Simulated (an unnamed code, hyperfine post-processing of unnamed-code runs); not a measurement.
# LiTiCrO4: paramagnetic NMR shifts, part 2 of 2

How far does Cr shift the 7Li, 17O and 47Ti resonances of LiTiCrO4 at 320 K?

DFT, PBEsol+U, plane-wave PAW, default files, collinear spin, scalar-relativistic.

So far. Step 2 (The ferromagnetic state): Spin density in the bc plane at fractional x = 0.500, with atoms of Ti and O and Li within 0.2 Å of it.

In doubt: where a d or f shell is part filled, a hybrid can land on a higher state (unnamed code), so the values of those runs are not to be relied on.

### Step 3. Reversing single moments

Above the ordering point the moments are not free: their couplings set the Weiss constant, which scales every shift. Reversing one ion measures these couplings, and shows at once how much of each shift that ion sends.

input.yaml

```yaml
crystal:
  lattice:
    - [2.984987, 0.0, 0.0]
    - [0.0, 5.056548, 0.0]
    - [0.0, 0.0, 9.647857]
  atoms:
    - { symbol: Cr, position: [0.0, 0.7395735034, 0.8631074469], spin: -2.5 }
    - { symbol: Cr, position: [0.0, 0.2604264966, 0.3631074469], spin: 2.5 }
    - { symbol: Ti, position: [0.5, 0.7622496853, 0.1437580138] }
    - { symbol: Ti, position: [0.5, 0.2377503147, 0.6437580138] }
    - { symbol: O, position: [0.0, 0.436073562, 0.7164695882] }
    - { symbol: O, position: [0.0, 0.563926438, 0.2164695882] }
    - { symbol: O, position: [0.5, 0.0350712239, 0.2817787085] }
    - { symbol: O, position: [0.5, 0.9649287761, 0.7817787085] }
    - { symbol: O, position: [0.0, 0.9579971128, 0.0356941306] }
    - { symbol: O, position: [0.0, 0.0420028872, 0.5356941306] }
    - { symbol: O, position: [0.5, 0.5658808554, 0.9617635477] }
    - { symbol: O, position: [0.5, 0.4341191446, 0.4617635477] }
    - { symbol: Li, position: [0.5, 0.8050792431, 0.4644160642] }
    - { symbol: Li, position: [0.5, 0.1949207569, 0.9644160642] }
magnetization:
  spin_polarized: true
kpoints:
  mp_grid: { grid: [8, 5, 3] }
scf:
  lower_state_search: "off"
  occupations: { method: fermi_dirac, width: 0.02 }
hamiltonian:
  xc: pbesol
  hubbard: [{ species: Cr, l: d, u_eff: 3.7 }]
output:
  efg:
    contact_densities: true
    quadrupole_moments_barn: { Cr: -0.15, Ti: 0.302, O: -0.02558, Li: -0.0401 }
  forces: false
```

Launch:

```bash
$ dft run input.yaml --threads 4 --pin off --max-ram 8192MiB --backend cpu --events-out ev --progress --plain --runs-dir out
```

The program printed:

```text
[a pick of lines, long numbers rounded; other set-up, energy and force rows are left out]
[...]
atom   1  Cr V_zz =    +2.218635   η = 0.2674   by run symmetry: allowed   C_q = -8.0470 MHz
[...]
atom   2  Cr V_zz =    +2.218634   η = 0.2674   by run symmetry: allowed   C_q = -8.0470 MHz
[...]
atom   3  Ti V_zz =    -2.362612   η = 0.9322   by run symmetry: allowed   C_q = -17.2526 MHz
[...]
atom   4  Ti V_zz =    -2.362611   η = 0.9322   by run symmetry: allowed   C_q = -17.2526 MHz
[...]
atom   5  O  V_zz =    +3.092508   η = 0.5150   by run symmetry: allowed   C_q = -1.9128 MHz
[...]
atom   6  O  V_zz =    +3.092508   η = 0.5150   by run symmetry: allowed   C_q = -1.9128 MHz
[...]
atom   7  O  V_zz =    -2.737091   η = 0.3527   by run symmetry: allowed   C_q = +1.6930 MHz
[...]
atom   8  O  V_zz =    -2.737091   η = 0.3527   by run symmetry: allowed   C_q = +1.6930 MHz
[...]
atom   9  O  V_zz =    -1.724445   η = 0.6993   by run symmetry: allowed   C_q = +1.0666 MHz
[...]
atom  10  O  V_zz =    -1.724445   η = 0.6993   by run symmetry: allowed   C_q = +1.0666 MHz
[...]
atom  11  O  V_zz =    -2.787190   η = 0.7108   by run symmetry: allowed   C_q = +1.7239 MHz
[...]
atom  12  O  V_zz =    -2.787191   η = 0.7108   by run symmetry: allowed   C_q = +1.7239 MHz
[...]
atom  13  Li V_zz =    -0.190720   η = 0.2498   by run symmetry: allowed   C_q = +0.1849 MHz
[...]
atom  14  Li V_zz =    -0.190720   η = 0.2498   by run symmetry: allowed   C_q = +0.1849 MHz
[...]
Occupation matrices written to <dir>
```

The job ended after 49 s (4 threads of Arm Neoverse V1, shared host; peak memory 1.1 GiB; 3.2 min of CPU time).

The parallel state has -16549.4114 eV at zero smearing. Each flip reverses one ion with all its periodic images. It gives an energy and, by half the change of the contact field, the share of that set of ions in each shift at 320 K (ppm; atoms of one site can get unlike shares):

| atom reversed | energy (eV) | change (meV) | Li | O(1) | O(2) | O(3) | O(4) | Ti |
| --- | --- | --- | --- | --- | --- | --- | --- | --- |
| Cr1 | -16549.4071 | 4.3 | -2.3 / 409 | -3610 / 72 | -5270 / 242 | -2250 / 277 | -5520 / 68 | 206 / 4840 |

In mean-field theory Θ = ΔE (S + 1) / (6 S k_B): Θ = 14 K. Couplings between an ion and its own images are missing, and in this cell images lie no farther than 1.2 times the shortest distance between magnetic ions, so couplings that may matter are lost and this Θ is not relied on. Θ = 0 is used for the shifts.

### Step 4. Other levels of theory

Spin transfer to the ligands hangs on how far the functional delocalises the open shell, so other levels show how much the fields depend on it.

Contact fields (T) with all moments parallel; times on 4 threads of Arm Neoverse V1, shared host. PBE0 ran on a 6×3×2 mesh, against 8×5×3 for the first row.

| level | moment (μB) | time | Li | O(1) | O(2) | O(3) | O(4) | Ti |
| --- | --- | --- | --- | --- | --- | --- | --- | --- |
| PBEsol +U Cr 3.7 eV | 6.00 | 31 s | 0.116 | -1.01 | -1.44 | -0.563 | -1.56 | 1.44 |
| PBEsol +U Cr 2.5 eV | 6.00 | 40 s | 0.123 | -0.889 | -1.17 | -0.431 | -1.31 | 1.51 |
| PBEsol +U Cr 4.5 eV | 6.00 | 42 s | 0.112 | -1.10 | -1.62 | -0.654 | -1.73 | 1.38 |
| PBE0 (in doubt) | 6.00 | 2.1 min | 0.115 | -0.684 | -0.791 | -0.384 | -0.968 | 1.64 |

### Step 5. Scaling to the paramagnet

The shift is δ = B · g μB (S + 1) / (3 k_B (T − Θ)) with g = 2; at 320 K and Θ = 0 K one tesla gives 3499 ppm. The anisotropy is a sum over point dipoles on the Cr ions, scaled alike; on atoms bound to Cr, spin in their own p shell adds an anisotropy that this leaves out.

| site | nucleus | δ_iso (ppm) | with the calculated Θ | reduced anisotropy (ppm) | asymmetry |
| --- | --- | --- | --- | --- | --- |
| Li | 7Li | 407 | 425 | 960 | 0.30 |
| O(1) | 17O | -3540 | -3700 | 2180 | 0.07 |
| O(2) | 17O | -5020 | -5250 | -2260 | 0.20 |
| O(3) | 17O | -1970 | -2060 | 2620 | 0.15 |
| O(4) | 17O | -5450 | -5700 | -2480 | 0.40 |
| Ti | 47Ti | 5040 | 5270 | 725 | 0.13 |

The reduced anisotropy is δ_zz − δ_iso, with zz the principal value farthest from δ_iso. The Weiss constant adds its own doubt: exchange couplings from semilocal functionals with a U can miss even their sign, and a Θ lower by 100 K would lower every shift by 24 %.

7Li MAS at 4.7 T (77.8 MHz), 20 kHz, 320 K; contact and dipolar shift alone, no orbital or quadrupolar part; lines under 1.5 % of the strongest are left out. Lines of the NMR spectrum (strongest = 100):

| position (ppm) | label | intensity |
| --- | --- | --- |
| -364.5 | Li -3 | 7.0 |
| -107.3 | Li -2 | 38 |
| 149.8 | Li -1 | 100 |
| 407.0 | Li centre | 53 |
| 664.1 | Li +1 | 29 |
| 921.3 | Li +2 | 44 |
| 1178.4 | Li +3 | 17 |
| 1435.6 | Li +4 | 6.4 |

17O MAS at 4.7 T (27.1 MHz), 20 kHz, 320 K; contact and dipolar shift alone, no orbital or quadrupolar part; the isotropic lines and the strongest sidebands, 30 of 32 lines. NMR lines, with heights relative to the strongest:

| position (ppm) | label | intensity |
| --- | --- | --- |
| -8397.6 | O(4) -4 | 3.9 |
| -7972.2 | O(2) -4 | 2.7 |
| -7660.6 | O(4) -3 | 13 |
| -7235.2 | O(2) -3 | 9.4 |
| -6923.7 | O(4) -2 | 38 |
| -6498.3 | O(2) -2 | 36 |
| -6186.7 | O(4) -1 | 36 |
| -5761.3 | O(2) -1 | 35 |
| -5449.8 | O(4) centre | 60 |
| -5024.4 | O(2) centre | 75 |
| -5016.4 | O(1) -2 | 18 |
| -4712.8 | O(4) +1 | 94 |
| -4287.4 | O(2) +1 | 98 |
| -4279.5 | O(1) -1 | 97 |
| -4181.1 | O(3) -3 | 4.4 |
| -3975.9 | O(4) +2 | 28 |
| -3550.5 | O(2) +2 | 20 |
| -3542.5 | O(1) centre | 83 |
| -3444.2 | O(3) -2 | 31 |
| -3238.9 | O(4) +3 | 5.8 |
| -2813.5 | O(2) +3 | 2.9 |
| -2805.6 | O(1) +1 | 35 |
| -2707.2 | O(3) -1 | 100 |
| -2068.6 | O(1) +2 | 35 |
| -1970.3 | O(3) centre | 56 |
| -1331.7 | O(1) +3 | 8.2 |
| -1233.3 | O(3) +1 | 27 |
| -496.4 | O(3) +2 | 42 |
| 240.6 | O(3) +3 | 14 |
| 977.5 | O(3) +4 | 5.0 |

### Step 6. Results

| Property | Result |
| --- | --- |
| spin of Cr | 1.50 |
| Weiss constant, mean field (rough, not used) | 14 K |
| 7Li contact shift at 320 K, Θ = 0 K | 407 ppm |
| 17O contact shift at 320 K, Θ = 0 K | -3540, -5020, -1970, -5450 ppm |
| 47Ti contact shift at 320 K, Θ = 0 K | 5040 ppm |

In words: At 320 K the Cr moments shift 7Li on Li by 407 ppm, 17O on O(1) by -3540 ppm, 17O on O(2) by -5020 ppm, 17O on O(3) by -1970 ppm, 17O on O(4) by -5450 ppm and 47Ti on Ti by 5040 ppm, scaled with a pure Curie law. No measured Weiss constant is at hand, and the one from single flips is too rough to scale with, so the shifts are given for a pure Curie law; each 30 K of Θ would move them by about 9 %. The calculated Θ of 14 K would multiply them by 1.05. Over the levels shown that keep the moment and carry no mark, the field at Li runs from 0.112 T (PBEsol +U Cr 4.5 eV) to 0.123 T (PBEsol +U Cr 2.5 eV). 2 further runs of this session (trial settings, or flips that did not finish) are not shown. All this holds only well above the ordering temperature and the strongest exchange, neither of which is computed. The orbital (chemical) shift and the pseudocontact shift from g anisotropy are not included. For anions bound to the magnetic ion the point-dipole anisotropy lacks the spin in their own p orbitals, and their lines are broad and relax fast. On O(1), O(2), O(3) and O(4) total and valence fields differ by over a quarter of the total (by up to 0.77 times the total); that core part hangs on the functional and on the program's treatment of the cores, and where it exceeds the total neither size nor sign of the shift is settled. The dipole sum is for a spherical crystallite; bulk susceptibility, which broadens real lines, and quadrupolar couplings are left out.

[Logs are printed without paths, hosts, clocks, repeated set-up lines and the standing remarks that a program may print on its own settings, such as how far it seeks lower states.]

[Hosts, paths, dates, database ids (printed as entryN), source tags and the programs' standing remarks are cut or masked in the printed files.]
